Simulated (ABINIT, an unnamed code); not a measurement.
# A GW chain in ABINIT: BeTe (F-43m), part 3 of 3

Aim: the G0W0 gap of BeTe (F-43m) on LDA, step by step.

ABINIT 10.8.3.22 (patched build); LDA and many-body steps on it, plane waves. Known limits of the many-body steps: not at the basis limit; exchange with frozen shells missing; no spin-orbit coupling; coarse k mesh.

So far. Step 3 (Bands along the symmetry lines): The gap is 1.775 eV, as in the run before at this level. Step 4 (Empty states on the mesh, 4×4×4 mesh, 34 bands): On this mesh the gap is 1.775 eV.

The database entry behind the starting cell differs from later determinations by our own check (an axis about 1.5 % short against later determinations), so it need not match the best structure at ambient conditions.

## 5. Screening, 4×4×4 mesh, 30 bands, screening to 98 eV

The RPA dielectric matrix is built and inverted for each q.

This step: RPA screening on LDA, plane waves, norm-conserving pseudopotentials.

run.abi reads:

```
acell 3*1.0 Angstrom
rprim 
  0.000000000000 2.770000000000 2.770000000000
  2.770000000000 0.000000000000 2.770000000000
  2.770000000000 2.770000000000 -0.000000000000
ntypat 2
znucl 4 52
natom 2
typat 1 2
xred 
  0.000000000000 0.000000000000 0.000000000000
  0.250000000000 0.250000000000 0.250000000000
pp_dirpath "pseudos"
pseudos "Be.upf, Te.upf"
ecut 38
ngkpt 4 4 4
nshiftk 1
shiftk 0 0 0
kptopt 1
chksymbreak 0
istwfk *1
occopt 1
irdwfk 1
optdriver 3
nband 30
ecuteps 3.6
inclvkb 2
awtr 1
symchi 1
indata_prefix "in"
outdata_prefix "out"
tmpdata_prefix "tmp"
```

Started as:

```
abinit run.abi > log
```

Numbers of over 12 decimals in the logs are rounded to 6 here.

The log of the run:

```text
.Version 10.8.3.22 of ABINIT. v10.8.2 released Aug 2026.

 Symmetries : space group F-4 3 m (#216); Bravais cF (face-center cubic)
[... echo of the input left out ...]
== DATASET  1 ==================================================================
-   mpi_nproc: 1, omp_nthreads: -1 (-1 if OMP is not activated)

--- !DatasetInfo
iteration_state: {dtset: 1, }
dimensions: {natom: 2, nkpt: 8, mband: 30, nsppol: 1, nspinor: 1, nspden: 1, mpw: 3250, }
cutoff_energies: {ecut:  38.0, pawecutdg:  -1.0, }
electrons: {nelect:   2.00000000E+01, charge:   0.00000000E+00, occopt:   1.00000000E+00, tsmear:   1.00000000E-02, }

 SCREENING: Calculation of the susceptibility and dielectric matrices

 Based on a program developped by R.W. Godby, V. Olevano, G. Onida, and L. Reining.
 Incorporated in ABINIT by V. Olevano, G.-M. Rignanese, and M. Torrent.
.Using double precision arithmetic ; gwpc =  8

[... cell and pseudopotentials left out ...]
--------------------------------------------------------------------------------

 ==== K-mesh for the wavefunctions ====
 Number of points in the irreducible wedge :     8
[... list of points left out ...]
 Together with 24 symmetry operations and time-reversal symmetry
 yields    64 points in the full Brillouin Zone.

 ==== Q-mesh for the screening function ====
 Number of points in the irreducible wedge :     8
[... list of points left out ...]
 Together with 24 symmetry operations and time-reversal symmetry
 yields    64 points in the full Brillouin Zone.

 setmesh: FFT mesh size selected  =    27x   27x   27
          total number of points  =        19683

 vcoul_init : cutoff-mode = AUXILIARY_FUNCTION
 q-points for optical limit:   1
     1)      0.000010    0.000020    0.000030

- screening: taking advantage of time-reversal symmetry
- Maximum band index for partially occupied states nbvw = 10
- Remaining bands to be divided among processors   nbcw = 20
- Number of bands treated by each node ~20

 Number of electrons calculated from density =   20.0000; Expected =   20.0000
 average of density, n =  0.069721
 r_s =    1.5072
 omega_plasma =   25.4705 [eV]

 calculating chi0 at frequencies [eV] :
  1    0.000000E+00    0.000000E+00
  2    0.000000E+00    2.547051E+01

--------------------------------------------------------------------------------
  q-point number  1        q = ( 0.000000, 0.000000, 0.000000) [r.l.u.]
--------------------------------------------------------------------------------
[... chi0 elements left out ...]
 For q-point:  0.000010 0.000020 0.000030
  dielectric constant =   9.2442
  dielectric constant without local fields =  10.5246

  Average fulfillment of the sum rule on Im[epsilon] for q-point    1 :     33.27  [%]
[... wings left out ...]
  q-point number  2        q = ( 0.250000, 0.000000, 0.000000) [r.l.u.]
--------------------------------------------------------------------------------
[... chi0 elements left out ...]
  Average fulfillment of the sum rule on Im[epsilon] for q-point    2 :     51.92  [%]

 [... 6 further q-points ...]
```

Numbers from this step:

```
ε∞ with local fields, on this mesh, along the program's q direction : 9.244
the same without local fields                                       : 10.52
plasma frequency                                                    : 25.47 eV
plane waves in the screening matrix                                 : 89
```

Local fields lower ε∞ by 12 %. On a Γ-centred mesh this coarse the value itself is usually too large, while a short band sum pulls it down.

## 6. Self-energy, 4×4×4 mesh, 30 bands, screening to 98 eV

The self-energy is evaluated for the states that the input lists, and the levels follow from it, in one-shot runs by the linearised quasiparticle equation.

This step: G0W0 on LDA, plane waves, norm-conserving pseudopotentials.

run.abi, as its differences from that of step 5:

```diff
@@ -23,8 +23,17 @@
 irdwfk 1
-optdriver 3
+optdriver 4
 nband 30
+gwcalctyp 0
+ecutsigx 38
+symsigma 1
+nkptgw 2
+kptgw 
+  0.0000000000 0.0000000000 0.0000000000
+  0.5000000000 0.5000000000 0.0000000000
+bdgw 
+  8 13
+  9 12
 ecuteps 3.6
-inclvkb 2
-awtr 1
-symchi 1
+irdscr 1
+ppmodel 1
 indata_prefix "in"
```

Started as:

```
abinit run.abi > log
```

The log of the run:

```text
.Version 10.8.3.22 of ABINIT. v10.8.2 released Aug 2026.

 Symmetries : space group F-4 3 m (#216); Bravais cF (face-center cubic)
[... echo of the input left out ...]
== DATASET  1 ==================================================================
-   mpi_nproc: 1, omp_nthreads: -1 (-1 if OMP is not activated)

--- !DatasetInfo
iteration_state: {dtset: 1, }
dimensions: {natom: 2, nkpt: 8, mband: 30, nsppol: 1, nspinor: 1, nspden: 1, mpw: 3250, }
cutoff_energies: {ecut:  38.0, pawecutdg:  -1.0, }
electrons: {nelect:   2.00000000E+01, charge:   0.00000000E+00, occopt:   1.00000000E+00, tsmear:   1.00000000E-02, }

 SIGMA: Calculation of the GW corrections

 Based on a program developped by R.W. Godby, V. Olevano, G. Onida, and L. Reining.
 Incorporated in ABINIT by V. Olevano, G.-M. Rignanese, and M. Torrent.
.Using double precision arithmetic ; gwpc =  8

[... cell and pseudopotentials left out ...]
--------------------------------------------------------------------------------

 ==== K-mesh for the wavefunctions ====
 Number of points in the irreducible wedge :     8
[... list of points left out ...]
 Together with 24 symmetry operations and time-reversal symmetry
 yields    64 points in the full Brillouin Zone.

 ==== Q-mesh for screening function ====
 Number of points in the irreducible wedge :     8
[... list of points left out ...]
 Together with 24 symmetry operations and time-reversal symmetry
 yields    64 points in the full Brillouin Zone.

 vcoul_init : cutoff-mode = AUXILIARY_FUNCTION
 q-points for optical limit:   1
     1)      0.000010    0.000020    0.000030
 setmesh: FFT mesh size selected  =    45x   45x   45
          total number of points  =        91125

 Number of electrons calculated from density =   20.0000; Expected =   20.0000
 average of density, n =  0.069721
 r_s =    1.5072
 omega_plasma =   25.4705 [eV]

 === KS Band Gaps ===
  >>>> For spin  1
   Minimum direct gap =   3.6005 [eV], located at k-point      :   0.0000  0.0000  0.0000
   Fundamental gap    =   1.7748 [eV], Top of valence bands at :   0.0000  0.0000  0.0000
                                       Bottom of conduction at :   0.5000  0.5000  0.0000
 SIGMA fundamental parameters:
 PLASMON POLE MODEL  1
 number of plane-waves for SigmaX                 3143
 number of plane-waves for SigmaC and W             89
 number of plane-waves for wavefunctions          3143
 number of bands                                    30
 number of independent spin polarizations            1
 number of spinorial components                      1
 number of k-points in IBZ                           8
 number of q-points in IBZ                           8
 number of symmetry operations                      24
 number of k-points in BZ                           64
 number of q-points in BZ                           64
 number of frequencies for dSigma/dE                 9
 frequency step for dSigma/dE [eV]                0.25
 number of omega for Sigma on real axis              0
 max omega for Sigma on real axis  [eV]           0.00
 zcut for avoiding poles [eV]                     0.10

 EPSILON^-1 parameters (SCR file):
 dimension of the eps^-1 matrix on file             89
 dimension of the eps^-1 matrix used                89
 number of plane-waves for wavefunctions          3143
 number of bands                                    30
 number of q-points in IBZ                           8
 number of frequencies                               2
 number of real frequencies                          1
 number of imag frequencies                          1

 matrix elements of self-energy operator (all in [eV])

 Perturbative Calculation

--- !SelfEnergy_ee
iteration_state: {dtset: 1, }
kpoint     : [   0.000,    0.000,    0.000, ]
spin       : 1
KS_gap     :    3.600
QP_gap     :    5.188
Delta_QP_KS:    1.587
data: !SigmaeeData |
     Band     E0 <VxcDFT>   SigX SigC(E0)      Z dSigC/dE  Sig(E)    E-E0       E
        8   4.477 -12.924 -15.485   2.015   0.810  -0.235 -13.367  -0.442   4.035
        9   4.477 -12.924 -15.485   2.015   0.810  -0.235 -13.367  -0.442   4.035
       10   4.477 -12.924 -15.485   2.015   0.810  -0.235 -13.367  -0.442   4.035
       11   8.077 -10.658  -5.759  -3.479   0.806  -0.240  -9.514   1.145   9.222
       12   8.077 -10.658  -5.759  -3.479   0.806  -0.240  -9.514   1.145   9.222
       13   8.077 -10.658  -5.759  -3.479   0.806  -0.240  -9.514   1.145   9.222

--- !SelfEnergy_ee
iteration_state: {dtset: 1, }
kpoint     : [   0.500,    0.500,    0.000, ]
spin       : 1
KS_gap     :    4.592
QP_gap     :    5.960
Delta_QP_KS:    1.368
data: !SigmaeeData |
     Band     E0 <VxcDFT>   SigX SigC(E0)      Z dSigC/dE  Sig(E)    E-E0       E
        9   1.660 -11.681 -14.969   2.580   0.792  -0.263 -12.242  -0.561   1.099
       10   1.660 -11.681 -14.969   2.580   0.792  -0.263 -12.242  -0.561   1.099
       11   6.252  -9.265  -4.980  -3.300   0.819  -0.221  -8.458   0.807   7.059
       12   7.107  -9.984  -5.491  -3.329   0.813  -0.230  -9.038   0.947   8.053

== END DATASET(S) ==============================================================
================================================================================

 -outvars: echo values of variables after computation  --------
           etotal      0.0000000000E+00
            nband          30
             nkpt           8
          spgroup         216
 [... the other variables as echoed above ...]

 Calculation completed.
```

This step gave:

```
G0W0 gap on the points computed              : 3.024 eV
starting gap on the mesh                     : 1.775 eV
k of the valence top                         : 0, 0, 0
k of the conduction bottom                   : 0.5, 0.5, 0
Z at the valence top                         : 0.81
Z at the conduction bottom                   : 0.819
least direct G0W0 gap on the computed points : 5.187 eV
```

The gap on the mesh goes from 1.77 eV to 3.02 eV, a correction of +1.25 eV.

Limits: finite bands, cutoff and mesh; exchange with frozen shells missing; no spin-orbit coupling; coarse k mesh. v1 is the top filled band, c1 the lowest empty one. The levels before and after the correction (eV, zero at the valence-band top of each column):

|  | conduction bottom | valence top |
| --- | --- | --- |
| Kohn-Sham | 1.77 | 0.00 |
| G0W0 | 3.02 | 0.00 |

|  | level | energy (eV) |
| --- | --- | --- |
| Kohn-Sham | Γ v3-v1 | 0.000 |
| Kohn-Sham | Γ c1-c3 | 3.600 |
| Kohn-Sham | (0.5 0.5 0) v2-v1 | -2.817 |
| Kohn-Sham | (0.5 0.5 0) c1 | 1.775 |
| Kohn-Sham | (0.5 0.5 0) c2 | 2.630 |
| G0W0 | Γ v3-v1 | 0.000 |
| G0W0 | Γ c1-c3 | 5.187 |
| G0W0 | (0.5 0.5 0) v2-v1 | -2.936 |
| G0W0 | (0.5 0.5 0) c1 | 3.024 |
| G0W0 | (0.5 0.5 0) c2 | 4.018 |

## 8. What came out

```json
{
  "LDA gap": "1.77 eV, indirect",
  "G0W0 gap on the mesh": "3.02 eV",
  "GW settings": "4×4×4 mesh, 30 bands, screening to 98 eV, Godby-Needs plasmon pole",
  "known limits": "not at the basis limit; exchange with frozen shells missing; no spin-orbit coupling; coarse k mesh"
}
```

**Reading.** G0W0 moves the gap on the mesh from 1.77 eV to 3.02 eV (+1.25 eV), with Z of 0.81 and 0.82 at the edges. Local fields lower the RPA ε∞ on this mesh from 10.52 to 9.24; a Γ-centred mesh this coarse tends to raise both, most where the direct gap is narrow, while a short band sum lowers them. Only 2 of the mesh's irreducible points were corrected, so a valley elsewhere could overtake. The dearest step here is «bands along the symmetry lines». Bands and cutoff are finite, so the gap is not at the basis limit. The miss can reach some tenths of an eV and take either sign; the mesh is an error of its own. In the G0W0 run levels were corrected at 2 k points alone, so a gap called «on the mesh» is the least over those, and an edge elsewhere would be missed. The 4×4×4 mesh is coarse for this cell, which bears on the long-range parts of exchange and screening. The norm-conserving file of at least one element keeps a d shell over frozen s and p shells of the same row. Exchange with those shells is missing from the self-energy, an error of 0.3 to 0.9 eV in cases checked, whose sign depends on which edge lies on those atoms. The many-body steps are scalar-relativistic: spin-orbit coupling is not in them.

[Paths, hosts, dates, memory and timing lines, banners, echoed tables and standing remarks are left out of the program output.]

[Logs are printed without paths, hosts, clocks, repeated set-up lines and the standing remarks that a program may print on its own settings, such as how far it seeks lower states.]

[Runs of the session that timed out or met a known fault of the program may be left out.]

[Hosts, paths, dates, database ids (printed as entryN), source tags and the programs' standing remarks are cut or masked in the printed files.]

[G0W0 gaps are taken among the corrected bands and points alone; a level outside them can change the order at an edge.]

[Where the unnamed code stands beside ABINIT at settings called matched, ABINIT's density can come from a denser mesh and the files from another edition; pairs whose starting gaps differed by over 0.03 eV were left out, so agreement reads better than it is.]
